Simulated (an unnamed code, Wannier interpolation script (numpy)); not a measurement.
# Strain and the Hall conductivities of YSb, part 2 of 2

Aim: follow the Hall conductivities of YSb as the cell is strained.

unnamed code; PBE, plane waves, spinors with spin–orbit coupling; Wannier interpolation.

So far. Step 7 (Berry-phase sums): The model follows the run's bands within 1.5 eV of the Fermi energy to 35 meV r.m.s. and 173 meV at worst, inside the 50 and 400 meV that were set as limits. Step 7 (Berry-phase sums): On the meshes from coarse to fine the spin Hall component z:xy at 100 K reads 66, 67 and 68 (hbar/e) S/cm. The last step changes it by about 1 %, so at the Fermi energy the sum has settled for this model.

The database entry behind the starting cell differs from later determinations by our own check (about 0.5 % long), so it need not match the best structure at ambient conditions.

### 8. SCF on spinors, the unnamed code

Level of this step: PBE plane-wave DFT on spinors with spin-orbit coupling, PAW potentials (unnamed code).

The cell is changed (axial strain +0.080, counted from the unstrained cell), and the chain is run anew.

The cell differs from the one that the last finished run ended in (a 4.337 → 4.477 Å, b 4.337 → 4.477 Å, c 4.467 → 4.212 Å, α 59.0 → 61.9°, β 59.0 → 61.9°, γ 62.0 → 56.1°).

The input, input.yaml:

```yaml
crystal:
  lattice:
    - [0.0, 2.97816514, 3.3426]
    - [2.97816514, 0.0, 3.3426]
    - [2.97816514, 2.97816514, 0.0]
  atoms:
    - { symbol: "Y", position: [0.5, 0.5, 0.5] }
    - { symbol: Sb, position: [0.0, 0.0, 0.0] }
kpoints:
  mp_grid: { grid: [6, 6, 6] }
  band_path:
    path:
      - [0.0, 0.0, 0.0]
      - [0.0, 0.5, 0.5]
      - [0.25, 0.75, 0.5]
      - [0.0, 0.5, 0.0]
      - [0.0, 0.0, 0.0]
      - [0.5, 0.5, 0.0]
    npoints: 15
scf:
  occupations: { method: fermi_dirac, width: 0.05 }
  n_extra_bands: 20
  max_iter: 120
hamiltonian:
  xc: pbe
magnetization:
  noncollinear: true
  spin_orbit: true
output:
  write_bands: true
  eigenvalues: true
checkpoint:
  write: ck
```

The run is started by

```console
dft run input.yaml --threads 2 --pin off --max-ram 5120MiB --backend cpu --events-out ev --progress --plain --runs-dir out
```

Numbers of over 12 decimals in the logs are rounded to 6 here.

The log of the run:

```text
[...]
Crystal: 2 atoms, lattice volume = 59.294 Å³
Basis set: ecut = 420 eV, 1167 PW (Γ)
Bands: 46, of which v1, the nominal top of the filled ones, is band 26 counted from 1 (25 counted from 0)
Symmetry: 16 space group operations + 16 with time reversal
[...]
k-points: 30 of 216
Projection manifold: j_resolved (fully-relativistic pseudo-atomic orbitals)
[...]
k-point 0: bands = [... 22 lower, 10.6600, 10.6600, 10.9330, 10.9330, 11.1091, 11.1091, 11.1703, 11.1703, ... 16 higher]
  k-point 1: bands = [... 22 lower, 9.3707, 9.3707, 9.6958, 9.6958, 11.3736, 11.3736, 11.6324, 11.6324, ... 16 higher]
  k-point 2: bands = [... 22 lower, 8.3745, 8.3745, 8.6768, 8.6768, 12.0905, 12.0905, 12.3337, 12.3337, ... 16 higher]
  k-point 29: bands = [... 22 lower, 9.4601, 9.4601, 9.5962, 9.5962, 9.9437, 9.9437, 12.4737, 12.4737, ... 16 higher]
[key lines of the parts left out:]
SCF converged after 8 iterations
Magnetization: |M| = 0.0000 μB,  M = (+0.0000, +0.0000, +0.0000) μB
Free energy (F): -10338.472159 eV
Fermi energy:    9.981950 eV
```

The job ended after 25 s (2 threads of Arm Neoverse V1, shared host; peak memory 0.51 GiB).

Numbers from this step:

```yaml
fermi_energy: 9.982 eV
```

The run, held to time reversal, converged; its Fermi energy lies at 9.98 eV on this program's zero.

### 9. The Wannier set

The Wannier step is made anew for this run.

Trial orbitals: Y 5s, Y 5p, Y 4d, Sb 5s and Sb 5p (26 spinor functions). The windows are counted from the Fermi energy of the run before: outer to 26.0 eV above it, frozen to 3.0 eV.

input.yaml, the sections that differ from step 8:

```yaml
kpoints:
  mp_grid: { grid: [6, 6, 6] }
checkpoint:
  read: ck
output:
  wannier:
    kmesh: [4, 4, 4]
    projections:
      - { species: "Y", l: s, shell: 5 }
      - { species: "Y", l: p, shell: 5 }
      - { species: "Y", l: d, shell: 4 }
      - { species: Sb, l: s, shell: 5 }
      - { species: Sb, l: p, shell: 5 }
    seedname: w
    disentanglement: { window: [0.0, 35.95], frozen_window: [0.0, 12.98] }
# crystal, scf, hamiltonian, magnetization: as in step 8
```

The log of the run:

```text
[...]
Crystal: 2 atoms, lattice volume = 59.294 Å³
Basis set: ecut = 420 eV, 1167 PW (Γ)
Bands: 46, of which v1, the nominal top of the filled ones, is band 26 counted from 1 (25 counted from 0)
Symmetry: 16 space group operations + 16 with time reversal
[...]
k-points: 30 of 216
Projection manifold: j_resolved (fully-relativistic pseudo-atomic orbitals)
[...]
k-point 0: bands = [... 22 lower, 10.6600, 10.6600, 10.9330, 10.9330, 11.1091, 11.1091, 11.1703, 11.1703, ... 16 higher]
  k-point 1: bands = [... 22 lower, 9.3707, 9.3707, 9.6958, 9.6958, 11.3736, 11.3736, 11.6324, 11.6324, ... 16 higher]
  k-point 2: bands = [... 22 lower, 8.3745, 8.3745, 8.6768, 8.6768, 12.0905, 12.0905, 12.3337, 12.3337, ... 16 higher]
  k-point 29: bands = [... 22 lower, 9.4601, 9.4601, 9.5962, 9.5962, 9.9437, 9.9437, 12.4737, 12.4737, ... 16 higher]
[key lines of the parts left out:]
SCF converged after 2 iterations
Magnetization: |M| = 0.0000 μB,  M = (+0.0000, +0.0000, +0.0000) μB
Free energy (F): -10338.472159 eV
Fermi energy:    9.981950 eV
```

Wall time 51 s (2 threads); peak memory 0.74 GiB.

The run warns that some states missed the solver's threshold; the test on the path below shows whether that reached the model.

The run wrote the overlaps, projections and energies for the next step.

### 10. Interpolation on dense meshes

The script again builds its own model from the overlaps and sums it.

The input, berry.in:

```
seed = w
model = projections
fermi_energy = 9.98195
temperature = 100
threads = 2
electrons = 8
meshes = 20 20 20  40 40 40  60 60 60
reduce_mesh = true
outer_window = 0.0 34.99
frozen_window = 0.0 12.98
subspace_iterations = 15
spread_steps = 150
start = atomic
l_leaves_out = 2  # p shells of the metals
broadening = 0.1
bands_file = bands.tsv
path = 0 0 0  -0 0.5 0.5  0.25 0.75 0.5  0 0.5 -0  0 0 0  0.5 0.5 -0
check_window = 1.5
```

The run is started by

```console
python berry.py berry.in
```

The log of the run:

```text
Wannier interpolation of Berry-phase quantities

 bands 82, functions 26, k-points 64 (4 4 4), neighbours 10
 states in the outer window: 56 to 62; frozen: 10 to 18
 subspace: Omega_I = 33.8738 A^2 after 15 iterations; least singular value of the projections 1.34e-01; spread descent 28 steps; share on the trial orbitals 0.9826
 total spread 58.3435 A^2
   n      centre (A)                     spread (A^2)
   1    2.9782    2.9782    3.3426     3.0171
   2    2.9782    2.9782    3.3426     3.0171
   3    2.9782    2.9782    3.3426     3.2768
   4    2.9782    2.9782    3.3426     3.2768
   5    2.9782    2.9782    3.3426     3.2002
   6    2.9782    2.9782    3.3426     3.2002
[...]
sums are averaged over 32 operations of the point group (16 with time reversal)
 Fermi level of the model for 8 electrons at 100 K: 10.0853 eV (+103 meV from the typed one)

 bands on the path within 1.5 eV of the Fermi level: miss against the run's own, r.m.s. 34.6 meV, largest 203 meV (738 levels)
 model ready after 8 s

 anomalous Hall conductivity at the Fermi level (S/cm)
   mesh            T = 0: yz          zx          xy    |  T: yz          zx          xy       seconds   points summed
   20   20   20          0.0         0.0         0.0  |         0.0         0.0         0.0       6.3      8000
   40   40   40          0.0         0.0         0.0  |         0.0         0.0         0.0       5.7      6528
   60   60   60          0.0         0.0         0.0  |         0.0         0.0         0.0      14.9     18432
 mesh 20 20 20: spin Hall z:xy x:yz y:zx    -383.3      54.0      24.6; orbital     516.2      66.1     195.3; Nernst   0.000   0.000   0.000
 mesh 40 40 40: spin Hall z:xy x:yz y:zx    -404.9      54.6      26.0; orbital     577.7      62.5     194.2; Nernst   0.000   0.000   0.000
 mesh 60 60 60: spin Hall z:xy x:yz y:zx    -394.1      54.7      24.5; orbital     548.5      62.9     195.0; Nernst   0.000   0.000   0.000
 largest part removed by the averaging on the shifted mesh 20 20 20 (noise of model and mesh): ahc 0, shc 6, ohc 34

 at the Fermi level, T = 100 K: states below 8.001, density of states 0.311 /eV a cell
[...]
plasma energies xx yy zz (eV):    2.670    2.670    2.076
[...]
spin Hall conductivity ((hbar/e) S/cm); rows current, columns field
   x         0.0        0.0        0.0
             0.0        0.0       54.7
             0.0      -24.5        0.0
   y         0.0        0.0      -54.7
             0.0        0.0        0.0
            24.5        0.0        0.0
   z         0.0     -394.1        0.0
           394.1        0.0        0.0
             0.0        0.0        0.0
 orbital (atom-centred) Hall conductivity ((hbar/e) S/cm); rows current, columns field
   x         0.0        0.0        0.0
             0.0        0.0       62.9
             0.0     -195.0        0.0
   y         0.0        0.0      -62.9
             0.0        0.0        0.0
           195.0        0.0        0.0
   z         0.0      548.5        0.0
          -548.5        0.0        0.0
             0.0        0.0        0.0
[...]
done after 35 s
```

The job ended after 36 s (2 threads; peak memory 0.37 GiB; 64 s of CPU time).

Counting electrons on the dense mesh moves the Fermi energy by +103 meV from the typed one; the mesh and smearing of the self-consistent run and the miss of the model all enter. All sums of the script use the moved value.

The model follows the run's bands within 1.5 eV of the Fermi energy to 35 meV r.m.s. and 203 meV at worst, inside the 50 and 400 meV that were set as limits.

On the meshes from coarse to fine the spin Hall component z:xy at 100 K reads -383, -405 and -394 (hbar/e) S/cm. The last step changes it by about 3 %, so at the Fermi energy the sum has settled for this model.

### 11. The runs together

| run | spin Hall conductivity ((hbar/e) S/cm) | miss along the path near the Fermi energy, r.m.s. (eV) | core-minutes |
| --- | --- | --- | --- |
| unstrained | 42 | 0.0371 | 3.8 |
| axial strain -0.040 | 68 | 0.0348 | 4.5 |
| axial strain +0.080 | -394 | 0.0346 | 3.7 |

The runs together, line z:xy. Table of spin Hall conductivity, z:xy by shift of the Fermi energy, zero at the neutral filling; values in (hbar/e) S/cm:

| shift of the Fermi energy (eV) | unstrained | axial strain -0.040 | axial strain +0.080 |
| --- | --- | --- | --- |
| -1.50 | 325 | 204 | 486 |
| -1.40 | 305 | 176 | 473 |
| -1.30 | 279 | 148 | 453 |
| -1.20 | 244 | 127 | 428 |
| -1.10 | 194 | 133 | 391 |
| -1.00 | 134 | 152 | 345 |
| -0.90 | 101 | 184 | 291 |
| -0.80 | 86.7 | 223 | 223 |
| -0.65 | 104 | 213 | 47.3 |
| -0.55 | 171 | 201 | -98.3 |
| -0.45 | 165 | 182 | -220 |
| -0.35 | 124 | 156 | -334 |
| -0.25 | 96.1 | 130 | -423 |
| -0.15 | 72.9 | 105 | -503 |
| -0.05 | 51.4 | 80.9 | -432 |
| 0.00 | 41.6 | 68.4 | -394 |
| 0.05 | 31.4 | 56.5 | -368 |
| 0.15 | 14.2 | 35.3 | -339 |
| 0.25 | 0 | 16.9 | -330 |
| 0.35 | -10.4 | -0.4 | -349 |
| 0.45 | -18.3 | -13.2 | -396 |
| 0.55 | -24.5 | -23.9 | -395 |
| 0.65 | -29.8 | -32.9 | -333 |
| 0.80 | -41.3 | -34.2 | -263 |
| 0.90 | -48.2 | -24.5 | -198 |
| 1.00 | -53.4 | -12.4 | -114 |
| 1.10 | -57.1 | 27.1 | -88.5 |
| 1.20 | -36.7 | 18.2 | -69.8 |
| 1.30 | -46.4 | -84.4 | -82.5 |
| 1.40 | -70 | -124 | -82.8 |
| 1.50 | -94.2 | -121 | -133 |

The three components z:xy, x:yz and y:zx, in (ħ/e) S/cm:

| run | z:xy | x:yz | y:zx |
| --- | --- | --- | --- |
| unstrained | 42 | 42 | 42 |
| axial strain -0.040 | 68 | -3 | 14 |
| axial strain +0.080 | -394 | 55 | 24 |

### 12. Outcome

| Item | Value |
| --- | --- |
| spin Hall conductivity z:xy, unstrained | 42 (hbar/e) S/cm |
| spin Hall conductivity z:xy, axial strain -0.040 | 68 (hbar/e) S/cm |
| spin Hall conductivity z:xy, axial strain +0.080 | -394 (hbar/e) S/cm |

What this shows: The component that moves most, z:xy, spans -394 to 68 (ħ/e) S/cm over the 3 runs whose values stand. Atoms moved with the cell and were not relaxed. The key l_leaves_out is set in some of the runs alone, so the orbital Hall values in their logs rest on different operators. Some of the Wannier steps also ran the program's own minimisation, which adds to their cost and isn't used in the sums. Axial strain changes the main axis by the stated share at fixed volume. Only the intrinsic part is computed; wherever there are carriers, scattering adds side-jump and skew parts of either sign.

[Logs and program files are shortened in this print: banners, set-up blocks, solver, clock and traceback lines can be left out without a mark of their own.]

[Logs are printed without paths, hosts, clocks, repeated set-up lines and the standing remarks that a program may print on its own settings, such as how far it seeks lower states.]

[Hosts, paths, dates, database ids (printed as entryN), source tags and the programs' standing remarks are cut or masked in the printed files.]

[Where a cell is said to come from a database of computed structures, the database is the Materials Project.]

[Lattice constants of own cells that a recipe calls measured were typed without a cited source.]
